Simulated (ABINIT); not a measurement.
# InSe (R3m): one start, several treatments of the self-energy, part 2 of 2

How much does the gap of InSe (R3m) depend on the approximation to the self-energy?

ABINIT 10.8.3; LDA and many-body steps on it, plane waves. Known limits of the many-body steps: not at the basis limit; exchange with frozen shells missing; mesh may overstate the screening; no spin-orbit coupling.

So far. Step 5 (G0W0, Hybertsen-Louie plasmon pole): Against G0W0 in ABINIT (4×4×4 mesh, 175 bands, screening to 122.5 eV, Godby-Needs plasmon pole), the gap moves by −0.096 eV. Step 6 (G0W0, von der Linden-Horsch plasmon pole): Against G0W0 in ABINIT (4×4×4 mesh, 175 bands, screening to 122.5 eV, Godby-Needs plasmon pole), the gap moves by −0.004 eV.

The database entry behind the starting cell differs from later determinations by our own check (c about 1.5 % long), so it need not match the best structure at ambient conditions.

**7. G0W0, Engel-Farid plasmon pole**

Level of this step: G0W0 on LDA, plane waves, norm-conserving pseudopotentials (ABINIT).

Input file run.abi:

```
acell 3*1.0 Angstrom
rprim 
  2.000000000018 1.154700538390 8.440000000000
  -2.000000000018 1.154700538390 8.440000000000
  0.000000000000 -2.309401076779 8.440000000000
ntypat 2
znucl 49 34
natom 4
typat 1 1 2 2
xred 
  0.000000000000 0.000000000000 0.000000000000
  0.111400000000 0.111400000000 0.111400000000
  0.616500000000 0.616500000000 0.616500000000
  0.828100000000 0.828100000000 0.828100000000
pp_dirpath "pseudos"
pseudos "In.upf, Se.upf"
ecut 39
ngkpt 4 4 4
nshiftk 1
shiftk 0 0 0
kptopt 1
chksymbreak 0
istwfk *1
occopt 1
irdwfk 1
optdriver 4
nband 175
gwcalctyp 0
ecutsigx 39
symsigma 1
nkptgw 2
kptgw 
  0.5000000000 0.5000000000 0.5000000000
  0.0000000000 0.0000000000 0.0000000000
bdgw 
  27 31
  28 31
ecuteps 4.5
irdscr 1
ppmodel 4
indata_prefix "in"
outdata_prefix "out"
tmpdata_prefix "tmp"
```

On the command line:

```console
$ OMP_NUM_THREADS=1 mpirun -n 8 abinit run.abi > log
```

Numbers of over 12 decimals in the logs are rounded to 6 here.

What it wrote:

```text
.Version 10.8.3 of ABINIT. v10.8.2 released Aug 2026.

 Symmetries : space group R3 m (#160); Bravais hR (rhombohedral)
[... echo of the input left out ...]
== DATASET  1 ==================================================================
-   mpi_nproc: 8, omp_nthreads: 1 (-1 if OMP is not activated)

--- !DatasetInfo
iteration_state: {dtset: 1, }
dimensions: {natom: 4, nkpt: 13, mband: 175, nsppol: 1, nspinor: 1, nspden: 1, mpw: 9219, }
cutoff_energies: {ecut:  39.0, pawecutdg:  -1.0, }
[...]
Band     E0 <VxcDFT>   SigX SigC(E0)      Z dSigC/dE  Sig(E)    E-E0       E
[...]
30   5.189 -13.286 -10.024  -3.385   0.793  -0.262 -13.383  -0.097   5.093
       31   5.540 -11.375  -7.625  -3.771   0.807  -0.240 -11.392  -0.017   5.523

== END DATASET(S) ==============================================================
================================================================================

 -outvars: echo values of variables after computation  --------
           etotal      0.0000000000E+00
            nband         175
             nkpt          13
          spgroup         160
 [... the other variables as echoed above ...]

 Calculation completed.
```

Wall time 51 s (8 MPI ranks of Arm Neoverse N1, shared host); peak memory 12 GiB.

Numbers from this step:

```
G0W0 gap on the points computed              : 0.9090 eV
starting gap on the mesh                     : 0.2084 eV
k of the valence top                         : 0.5, 0.5, 0.5
k of the conduction bottom                   : 0.5, 0.5, 0.5
least direct G0W0 gap on the computed points : 0.9090 eV
```

Against G0W0 in ABINIT (4×4×4 mesh, 175 bands, screening to 122.5 eV, Godby-Needs plasmon pole), the gap moves by −0.088 eV.

**8. One-shot Hartree-Fock**

This step: one-shot Hartree-Fock on LDA, plane waves, norm-conserving pseudopotentials.

Edit run.abi of step 7 so:

```diff
@@ -26,4 +26,4 @@
 optdriver 4
-nband 175
-gwcalctyp 0
+nband 33
+gwcalctyp 5
 ecutsigx 39
@@ -37,5 +37,4 @@
   28 31
-ecuteps 4.5
-irdscr 1
-ppmodel 4
+ixc_sigma 40
+fftgw 31
 indata_prefix "in"
```

What it wrote:

```text
.Version 10.8.3 of ABINIT. v10.8.2 released Aug 2026.

 Symmetries : space group R3 m (#160); Bravais hR (rhombohedral)
[... echo of the input left out ...]
== DATASET  1 ==================================================================
-   mpi_nproc: 8, omp_nthreads: 1 (-1 if OMP is not activated)

--- !DatasetInfo
iteration_state: {dtset: 1, }
dimensions: {natom: 4, nkpt: 13, mband: 33, nsppol: 1, nspinor: 1, nspden: 1, mpw: 9219, }
cutoff_energies: {ecut:  39.0, pawecutdg:  -1.0, }
[...]
Band     E0 <VxcDFT>   SigX SigC(E0)      Z dSigC/dE  Sig(E)    E-E0       E
[...]
30   5.189 -13.286 -10.024   0.000   1.000   0.000 -10.024   3.263   8.452
       31   5.540 -11.375  -7.625   0.000   1.000   0.000  -7.625   3.750   9.290

== END DATASET(S) ==============================================================
================================================================================

 -outvars: echo values of variables after computation  --------
           etotal      0.0000000000E+00
            nband          33
             nkpt          13
          spgroup         160
 [... the other variables as echoed above ...]

 Calculation completed.
```

It took 32 s on 8 MPI ranks; peak memory 9.6 GiB.

Numbers from this step:

* quasiparticle gap on the points computed: 5.188 eV
* starting gap on the mesh: 0.2084 eV
* k of the valence top: 0.5, 0.5, 0.5
* k of the conduction bottom: 0.5, 0.5, 0.5
* least direct quasiparticle gap on the computed points: 5.188 eV

Against G0W0 in ABINIT (4×4×4 mesh, 175 bands, screening to 122.5 eV, Godby-Needs plasmon pole), the gap moves by +4.191 eV.

**9. Side by side**

Times are wall times on 8 MPI ranks of Arm Neoverse N1, shared host, good to a factor of about two. A run's time includes the screening step that it read.

```
                                     run   mesh  bands  screening cutoff (eV)  DFT gap (eV)  gap on the mesh (eV)  direct (eV)  ε∞ used    time
          G0W0, Godby-Needs plasmon pole  4×4×4    175                  122.5         0.208                 0.997        0.997    67.17  39 min
      G0W0, Hybertsen-Louie plasmon pole  4×4×4    175                  122.5         0.208                 0.901        0.901    67.17  39 min
G0W0, von der Linden-Horsch plasmon pole  4×4×4    175                  122.5         0.208                 0.993        0.993    67.17  38 min
          G0W0, Engel-Farid plasmon pole  4×4×4    175                  122.5         0.208                 0.909        0.909    67.17  38 min
                   one-shot Hartree-Fock  4×4×4      -                      -         0.208                 5.188        5.188        -    32 s
```

**10. Outcome**

| Property | Result |
| --- | --- |
| G0W0, Godby-Needs plasmon pole | 0.997 eV |
| G0W0, Hybertsen-Louie plasmon pole | 0.901 eV |
| G0W0, von der Linden-Horsch plasmon pole | 0.993 eV |
| G0W0, Engel-Farid plasmon pole | 0.909 eV |
| one-shot Hartree-Fock | 5.188 eV |
| known limits | not at the basis limit; exchange with frozen shells missing; mesh may overstate the screening; no spin-orbit coupling |

**Reading.** G0W0, Hybertsen-Louie plasmon pole: −0.096 eV against G0W0, Godby-Needs plasmon pole. G0W0, von der Linden-Horsch plasmon pole: −0.004 eV against G0W0, Godby-Needs plasmon pole. G0W0, Engel-Farid plasmon pole: −0.088 eV against G0W0, Godby-Needs plasmon pole. One-shot Hartree-Fock: +4.191 eV against G0W0, Godby-Needs plasmon pole. Bare exchange alone opens the gap to 5.19 eV; against G0W0, correlation takes back 4.19 eV. Bands and cutoff are finite, so the gap is not at the basis limit. The miss can reach some tenths of an eV and take either sign; the mesh is an error of its own. In the G0W0 runs levels were corrected at 2 k points alone, so a gap called «on the mesh» is the least over those, and an edge elsewhere would be missed. The norm-conserving file of at least one element keeps a d shell over frozen s and p shells of the same row. Exchange with those shells is missing from the self-energy, an error of 0.3 to 0.9 eV in cases checked, whose sign depends on which edge lies on those atoms. For the LDA start: The RPA ε∞ on this mesh reaches over 25; with a narrow direct gap a coarse mesh can overstate it, and the correction is then too small. The many-body steps are scalar-relativistic: spin-orbit coupling is not in them.

[Paths, hosts, dates, memory and timing lines, banners, echoed tables and standing remarks are left out of the program output.]

[Logs are printed without paths, hosts, clocks, repeated set-up lines and the standing remarks that a program may print on its own settings, such as how far it seeks lower states.]

[Runs of the session that timed out or met a known fault of the program may be left out.]

[Hosts, paths, dates, database ids (printed as entryN), source tags and the programs' standing remarks are cut or masked in the printed files.]

[G0W0 gaps are taken among the corrected bands and points alone; a level outside them can change the order at an edge.]

[Where the unnamed code stands beside ABINIT at settings called matched, ABINIT's density can come from a denser mesh and the files from another edition; pairs whose starting gaps differed by over 0.03 eV were left out, so agreement reads better than it is.]
